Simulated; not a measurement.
# C_Si (site 1) in SiC (P6_3mc): charge-transition levels and formation energies

Aim: at which Fermi levels does C_Si (site 1) in SiC (P6_3mc) change its charge? The model is a cell of 108 host atoms with 1 Si taken out and 1 C put in.

Method: place-levels on r2SCAN runs: charge-transition levels and formation energies with image-charge correction and potential alignment at the atomic sites; PAW set soft_1.

**Measured values to reproduce.**

For SiC, 6H (bulk crystal, literature), “Charge spill-out and work function of few-layer graphene on SiC(0001)” (2018, arxiv:1806.04908) quotes earlier work: band gap (indirect gap, experimental literature value) 3.03 eV [Literature value cited in passing in the theory part; temperature and measurement method …].

Most raw output is cut from this account.

### 1. The structure

The cell holds 108 atoms: 53 Si and 55 C. Cell: a = 9.236 Å, b = 9.236 Å, c = 15.108 Å, α = 90.0°, β = 90.0°, γ = 120.0°. It derives from SiC (space group P6_3mc). Nearest the centre at fractional (0.667, 0.667, 0.500): C101 at 0.00 Å, C71 at 1.89 Å, C107 at 1.89 Å, C59 at 1.89 Å, C104 at 1.89 Å, Si77 at 3.08 Å, Si53 at 3.08 Å, Si5 at 3.08 Å.

Screening for the image-charge correction: ε∞ = (7.09, 7.09, 7.35), ε0 = (10.43, 10.43, 10.95), computed on the host (DFPT, PBEsol, on the r2SCAN cell), and a cell off the functional's own equilibrium shifts the ionic part.

The cell's shortest repeat is 9.2 Å.

### 2. The runs of each charge state

A transition level is the Fermi level at which two charge states cost the same, so each charge needs its own total energy, at its own relaxed structure.

Random displacements of about 0.05 Å break the site symmetry at the start, so that the relaxation can reach a distorted minimum if there is one. Forces are taken at one point at (¼, ¼, ¼). The cell holds 2 electrons more than the neutral one, with a uniform background that keeps it neutral on the whole.

The sampling was tested on the host first: at the k-points planned (1x1x1 shifted 0.25 0.25 0.25) its energy lies -0.041 eV an atom from the dense-mesh value, a large miss, so this sampling is coarse for the host.

One of the inputs; charge, spin and start change from state to state.

qm2.relax/input.yaml reads:

```yaml
crystal:
  lattice:
    - [3.07866498, 0.0, 0.0]
    - [-1.53933249, 2.66620208, 0.0]
    - [0.0, 0.0, 15.1078644]
  atoms:
    - { symbol: Si, position: [0.33333333, 0.66666667, 0.8329854] }
    - { symbol: Si, position: [0.66666667, 0.33333333, 0.3329854] }
    - { symbol: Si, position: [0.66666667, 0.33333333, 0.66650102] }
    - { symbol: Si, position: [0.33333333, 0.66666667, 0.16650102] }
    - { symbol: Si, position: [0.0, 0.0, 0.49972248] }
    - { symbol: Si, position: [0.0, 0.0, 0.99972248] }
    - { symbol: C, position: [0.0, 0.0, 0.87436694] }
    - { symbol: C, position: [0.0, 0.0, 0.37436694] }
    - { symbol: C, position: [0.33333333, 0.66666667, 0.70799668] }
    - { symbol: C, position: [0.66666667, 0.33333333, 0.20799668] }
    - { symbol: C, position: [0.66666667, 0.33333333, 0.54152848] }
    - { symbol: C, position: [0.33333333, 0.66666667, 0.04152848] }
  supercell: [3, 3, 1]
  defects: [{ substitution: { at: 100, symbol: C } }]
total_charge: -2
basis:
  ecutwfc: 500
  xc_grid: 2
hamiltonian:
  xc: r2scan
  pseudopotentials: { kind: paw, paw: { folder: soft_1 } }
kpoints:
  mp_grid: { grid: [1, 1, 1], shift: [0.25, 0.25, 0.25] }
scf:
  occupations: { method: fixed }
  max_iter: 60
output:
  forces: true
  charged_corrections:
    epsilon: [7.09, 7.09, 7.35]
    static_epsilon: [10.43, 10.43, 10.95]
relax:
  f_tol: 0.02
  max_steps: 80
  random_displacement: { amplitude: 0.05, seed: 2834 }
checkpoint:
  write: "../qm2.relax.run"
  compress: false
  write_wavefunctions: true
  write_every: 100000
```

Run with:

```console
$ dft run input.yaml --threads 4 --pin off --max-ram 15073MiB --backend cpu --events-out ev --progress --plain --runs-dir out
```

Defect states can disperse in a cell of this size, so the energy is taken again at a 2×2×2 shifted mesh, on the relaxed structure.

The run of this state that the levels use, under r2SCAN:

qm2.point/input.yaml reads:

```yaml
crystal:
  checkpoint: "../qm2.relax.run"
  host: checkpoint
total_charge: -2
basis:
  ecutwfc: 500
  xc_grid: 2
hamiltonian:
  xc: r2scan
  pseudopotentials: { kind: paw, paw: { folder: soft_1 } }
kpoints:
  mp_grid: { grid: [2, 2, 2], shift: [0.5, 0.5, 0.5] }
scf:
  occupations: { method: fermi_dirac, width: 0.01 }
  max_iter: 60
output:
  forces: true
  eigenvalues: true
  charged_corrections:
    epsilon: [7.09, 7.09, 7.35]
    static_epsilon: [10.43, 10.43, 10.95]
    defect_position: [0.666667, 0.666667, 0.499722]
  eigenstates: { localisation: true }
  populations: true
  band_densities: [{ bands: [v1, v1] }, { bands: [c1, c1] }]
  write_density: true
  write_potential: true
  volumetric_format: npy
  elf: true
checkpoint:
  read: "../qm2.relax.run"
  write: "../qm2.point.run"
  compress: false
  write_wavefunctions: false
  write_every: 100000
```

Relaxations under r2SCAN at one point at (¼, ¼, ¼); times on 4 threads of Arm Neoverse V2, shared host:

```csv
charge,moment (μB),occupations,outcome,steps,largest displacement against the far atoms (Å),time
−2,0,fixed,converged,8,0.22,4.1 min
−1,1,fixed,converged,6,0.20,7.2 min
0,0,fixed,converged,6,0.20,3 min
+1,1,fixed,converged,8,0.21,8.5 min
+2,0,fixed,converged,6,0.22,2.8 min
−2,2,fixed,converged,6,0.21,7.1 min
+2,2,fixed,converged,6,0.22,6.9 min
```

Single points under r2SCAN at a 2×2×2 shifted mesh; times on 4 threads of Arm Neoverse V2, shared host:

```csv
charge,moment (μB),occupations,outcome,time
−2,0,fermi-dirac,converged,4 min
−1,1,fermi-dirac,converged,8.7 min
0,0,fermi-dirac,converged,3.2 min
+1,1,fermi-dirac,converged,8.3 min
+2,0,fermi-dirac,converged,3.4 min
−2,2,fermi-dirac,converged,8.1 min
+2,2,fermi-dirac,converged,7.7 min
```

Distances (Å) from C101 to the nearest atoms after relaxation with r2SCAN:

```csv
charge,moment (μB),1.,2.,3.,4.,5.,6.
−2,0,C 1.68,C 1.69,C 1.69,C 1.70,Si 3.02,Si 3.03
−2,2,C 1.68,C 1.69,C 1.70,C 1.70,Si 3.02,Si 3.03
−1,1,C 1.69,C 1.69,C 1.69,C 1.69,Si 3.03,Si 3.03
0,0,C 1.69,C 1.69,C 1.69,C 1.69,Si 3.03,Si 3.03
+1,1,C 1.68,C 1.68,C 1.69,C 1.70,Si 3.02,Si 3.03
+2,0,C 1.68,C 1.68,C 1.69,C 1.71,Si 3.02,Si 3.03
+2,2,C 1.67,C 1.68,C 1.69,C 1.71,Si 3.03,Si 3.03
```

### 3. Placing the levels, r2SCAN

A charged cell interacts with its images and the background, and its potential has another zero than the host's. place-levels removes the first by a point-charge model, screened by the static dielectric constant since the ions have relaxed around the charge, and the second by comparing potentials at atoms far from the defect.

The host is a run of the defect-free crystal in the same cutoffs, grids and k-points, so that basis and sampling errors cancel in part in the differences. The host is run in a cell of 12 atoms on a matching mesh. Its band edges are searched through the zone by a band path, so the gap is smaller than, or equal to, that on the mesh. Chemical potentials are energies per atom of Si (diamond) and C (diamond), run with the same functional and cutoff. Carbon is taken as diamond, which semilocal functionals can put about 0.1 eV an atom over graphite.

levels.point.yaml reads:

```yaml
host:
  run: host.point.run
states: [qm2.point.run, qm1_M1.point.run, q0.point.run, qp1_M1.point.run, qp2.point.run, qm2_M2.point.run, qp2_M2.point.run]
geometry_from:
  qm2.point.run: qm2.relax.run
  qm1_M1.point.run: qm1_M1.relax.run
  q0.point.run: q0.relax.run
  qp1_M1.point.run: qp1_M1.relax.run
  qp2.point.run: qp2.relax.run
  qm2_M2.point.run: qm2_M2.relax.run
  qp2_M2.point.run: qp2_M2.relax.run
  host.point.run: host.relax.run
chemical_potentials:
  Si:
    energy: -639.06578
    dataset: <sha256 of the dataset>
  C:
    energy: -251.553391
    dataset: "<sha256 of the dataset>"
epsilon: [7.09, 7.09, 7.35]
static_epsilon: [10.43, 10.43, 10.95]
vertical:
  - { from: qm2.point.run, to: qm2.point_neutral.run }
  - { from: qm1_M1.point.run, to: qm1_M1.point_neutral.run }
  - { from: qp1_M1.point.run, to: qp1_M1.point_neutral.run }
  - { from: qp2.point.run, to: qp2.point_neutral.run }
  - { from: qm2_M2.point.run, to: qm2_M2.point_neutral.run }
  - { from: qp2_M2.point.run, to: qp2_M2.point_neutral.run }
```

Run with:

```console
$ dft place-levels levels.point.yaml -- --threads 4 --pin off --max-ram 15073MiB
```

The job ended after 0.93 s (4 threads of Arm Neoverse V2, shared host).

Levels between the charges placed, in eV above the valence top:

```csv
,gap (eV),(+2/+1),(+1/0),(0/−1),(−1/−2)
r2SCAN,2.37,0.00,0.00,2.40,2.45
```

Corrections by state:

```csv
charge,moment (μB),image terms and alignment (eV),band filling (eV),ε used,"over the lowest of its charge, as the program ranks them, band filling apart (eV)"
+2,0.0,0.113,-0.591,"principal values (10.43, 10.43, 10.95)",0.000
+1,1.0,-0.016,-0.194,"principal values (10.43, 10.43, 10.95)",0.000
0,0.0,0.000,-,-,0.000
−1,1.0,0.190,-0.411,"principal values (10.43, 10.43, 10.95)",0.000
−2,0.0,0.570,-1.009,"principal values (10.43, 10.43, 10.95)",0.000
+2,2.0,0.106,-,"principal values (10.43, 10.43, 10.95)",0.076
−2,2.0,0.568,-,"principal values (10.43, 10.43, 10.95)",0.014
```

The charged structures listed were also run neutral, and place-levels reads from each pair, by the potential or the spins, how wide the charge is by which they differ; that can be the carrier of either run.

```csv
charge,rms radius (Å),spread where it is widest against the cell (Å),wide from (Å),reading
+2,7.4,3.44,1.39,wide
+1,7.2,3.46,1.39,wide
−1,8.5,6.93,2.62,wide
−2,8.8,7.30,2.62,wide
```

The neutral runs of these pairs need not share the spin of the lowest neutral state, and very wide values only mean spread over the cell.

From the program's caveats on the states, each cut to its opening words:

- charge +2, +2 (2 μB): it parts from the run at its places by a charge that spreads by about 3.4 Å along one vector (1.4 Å or more is wide), by its potential at epsilon [7.09, 7.09, [...]
- charge +2: a band-filling correction moves a carrier to the host's band edge, which changes its energy by -0.591 eV
- charge +2: its alignment with the host at atomic sites is doubtful: the mean over the far sites moves by +0.1534 eV from their farther parts to their nearer, more than [...]
- charge +2: the host's ions (past the first shell or, of a walk that freed a part, those that it held) aren't shown at rest: they stand up to 0.067 Å off their sites, 0.91 [...]
- charge +2: its sublattices stand up to 0.0195 Å off the host's, which by the two runs' forces adds about +0.04 eV to its energy against the host's, and moves the band [...]
- charge +1 (1 μB): it parts from the run at its places by a charge that spreads by about 3.5 Å along one vector (1.4 Å or more is wide), by its potential at epsilon [7.09, 7.09, [...]
- charge +1 (1 μB): a band-filling correction moves a carrier to the host's band edge, which changes its energy by -0.194 eV
- charge +1 (1 μB): its alignment with the host at atomic sites is doubtful: the mean over the far sites moves by +0.0637 eV from their farther parts to their nearer, more than [...]
- charge +1 (1 μB): its sublattices stand up to 0.0145 Å off the host's, which by the two runs' forces adds about +0.01 eV to its energy against the host's, and moves the band [...]
- charge +1 (1 μB): its moments are held at its close (magnetization.spin_locking), by a field of 0.060 eV a Bohr magneton, and its energy and levels are of the state that this [...]
- charge +1 (1 μB), −1 (1 μB), +2 (2 μB), −2 (2 μB): flagged: stability check not made
- charge −1 (1 μB): it parts from the run at its places by a charge that spreads by about 6.9 Å along one vector (2.6 Å or more is wide), by its potential at epsilon [7.09, 7.09, [...]
- charge −1 (1 μB): a band-filling correction moves a carrier to the host's band edge, which changes its energy by -0.411 eV
- charge −1 (1 μB): its alignment with the host at atomic sites is doubtful: the mean over the far sites moves by -0.1015 eV from their farther parts to their nearer, more than [...]

The host's formation energy from the elements is -0.356 eV per atom; it sets how far the chemical potentials can move.

Formation energies (eV), C-rich (Δμ(C) = 0.00 eV, Δμ(Si) = -0.71 eV):

```csv
charge,Fermi level at the valence top,at the conduction bottom
+2,3.20,7.93
+1,3.20,5.57
0,3.20,3.20
−1,5.59,3.23
−2,8.05,3.31
```

Formation energies (eV), Si-rich (Δμ(Si) = 0.00 eV, Δμ(C) = -0.71 eV):

```csv
charge,Fermi level at the valence top,at the conduction bottom
+2,4.62,9.36
+1,4.62,6.99
0,4.62,4.62
−1,7.02,4.65
−2,9.47,4.74
```

### 4. The same at the relaxations' own k-points

The relaxations' own energies give the levels at their sampling, for comparison.

levels.relax_mesh.yaml reads:

```yaml
host:
  run: host.relax.run
states: [qm2.relax.run, qm1_M1.relax.run, q0.relax.run, qp1_M1.relax.run, qp2.relax.run, qm2_M2.relax.run, qp2_M2.relax.run]
chemical_potentials:
  Si:
    energy: -639.06578
    dataset: <sha256 of the dataset>
  C:
    energy: -251.553391
    dataset: "<sha256 of the dataset>"
```

Run with:

```console
$ dft place-levels levels.relax_mesh.yaml -- --threads 4 --pin off --max-ram 15073MiB
```

The job ended after 0.24 s (4 threads).

Levels between neighbouring charges, in eV above the valence top:

```csv
,gap (eV),(+2/+1),(+1/0),(0/−1),(−1/−2)
"one point at (¼, ¼, ¼)",2.38,0.00,-0.02,2.42,2.45
a 2×2×2 shifted mesh,2.37,0.00,0.00,2.40,2.45
```

Going from one point at (¼, ¼, ¼) to a 2×2×2 shifted mesh moves formation energies against the elements by up to 0.02 eV; band-filling terms, which differ between samplings, are in these energies.

### 5. Results

```json
{
  "gap of the host": "2.37 eV (r2SCAN)",
  "level (plus 2/plus 1)": "0.00 eV above the valence top (-0.40 eV above the valence top without the band-filling term)",
  "level (plus 1/0)": "0.00 eV above the valence top (-0.19 eV above the valence top without the band-filling term)",
  "level (0/minus 1)": "2.40 eV above the valence top, past the conduction bottom (2.81 eV above the valence top without the band-filling term)",
  "level (minus 1/minus 2)": "2.45 eV above the valence top, past the conduction bottom (3.05 eV above the valence top without the band-filling term)",
  "lowest of the charges placed, just above the valence top (0.02 eV)": "0",
  "lowest of the charges placed, just below the conduction bottom (0.02 eV)": "0",
  "lowest formation energy at mid-gap of the charges run, C-rich": "3.20 eV",
  "lowest formation energy at mid-gap of the charges run, Si-rich": "4.62 eV"
}
```

**Reading.** Of the charges placed (−2, −1, 0, +1 and +2), 0 is the lowest from 0.02 eV above the valence top to 0.02 eV below the conduction bottom, a gap of 2.37 eV. States placed: +2 at 0 μB and 2 μB; +1 at 1 μB; 0 at 0 μB; −1 at 1 μB; −2 at 0 μB and 2 μB. Other spin states or structures, where not listed, weren't placed. The program finds carriers beyond a band edge of the host and adds a band-filling term at charge −2 (-1.01 eV), −1 (-0.41 eV), +1 (-0.19 eV) and +2 (-0.59 eV); steps to such a charge show no bound level, and a defect level inside a band would be read the same way. Going from one point at (¼, ¼, ¼) to a 2×2×2 shifted mesh moves formation energies against the elements by up to 0.02 eV; band-filling terms, which differ between samplings, are in these energies. The program doubts the alignment of potentials for at least one state, a sign that the cell is small. Keep in mind: r2SCAN makes the gap too small and tends to spread out bound carriers; force components of up to 0.26 eV/Å remain in a run at the final settings.

Comparison with the measured values:

```
                             quantity  measured           r2SCAN
band gap (least gap of the host) (eV)      3.03  2.37 (-0.66 eV)
```

Measured values from arxiv:1806.04908 (2018).

How well it matches: The band gap is off by -0.66 eV: a clear miss. Local and semilocal functionals usually give gaps below the measured ones. Zero-point and thermal motion shift the measured gap.

[Logs are printed without paths, hosts, clocks, repeated set-up lines and the standing remarks that a program may print on its own settings, such as how far it seeks lower states.]

[Hosts, paths, dates, database ids (printed as entryN), source tags and the programs' standing remarks are cut or masked in the printed files.]

[Where a table of states has a column of steps, it counts the stored structures, which are thinned; the runs took as many ionic steps or more.]

[A defect's name tells the site on which it was built; relaxed atoms can leave that site.]

[For some hosts the program warned that the k-mesh of the response run may be too coarse for force constants and the static dielectric constant; such warnings are not shown here.]
